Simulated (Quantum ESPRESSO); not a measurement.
Computed results, one entry a study.

**How KF (Carobbiite) absorbs and reflects light**

Symmetry: Fm-3m, No. 225, cubic system. Conventional cell: a = 5.344 Å, b = 5.344 Å, c = 5.344 Å, α = 90.00°, β = 90.00°, γ = 90.00°. Nearest to K lie 6 F at 2.67 Å. F has 6 K at 2.67 Å nearest. Farther neighbours and most contacts between anions are not listed.

```yaml
method: DFT, PBE, plane waves with norm-conserving potentials (PseudoDojo), scalar-relativistic, independent-particle optical response without local fields and without the non-local commutator (and 2 further levels or steps)
program: Quantum ESPRESSO 7.5
settings_of_one_run: response mesh 11×11×11, line width 0.2 eV, cutoff 90 Ry
cost: 4 runs, 7.4 min in all on 4 MPI ranks of Arm Neoverse V1, shared host (the runs of this entry)
notes: Excitons and phonon-assisted transitions are missing, and so are local fields; PBE gaps are as a rule too small, which pulls the onset down and ε∞ up. epsilon.x leaves out the commutator of the non-local potential, so its intensities are off, as a rule too high.
electronic_dielectric_constant_eps_infinity_mean_over_x_y_and_z_by_symmetry_where_fewer_were_run_independent_particles: 2.56
main_peak_of_im_epsilon_first_axis: 21.3 eV
```

At this level (PBE, independent particles) KF has ε∞ = 2.56 and n = 1.60 at 1550 nm, and Im ε peaks at 21.3 eV. Distinct maxima of Im ε, read by a parabola through the highest points, lie at 10.49 eV (2.8), 18.83 eV (3.9), 21.30 eV (6.1) and 21.86 eV (3.6).

[Machine, clock, banner and «Message from routine» lines are left out of the logs.]

[Logs are printed without paths, hosts, clocks, repeated set-up lines and the standing remarks that a program may print on its own settings, such as how far it seeks lower states.]

[Hosts, paths, dates, database ids (printed as entryN), source tags and the programs' standing remarks are cut or masked in the printed files.]
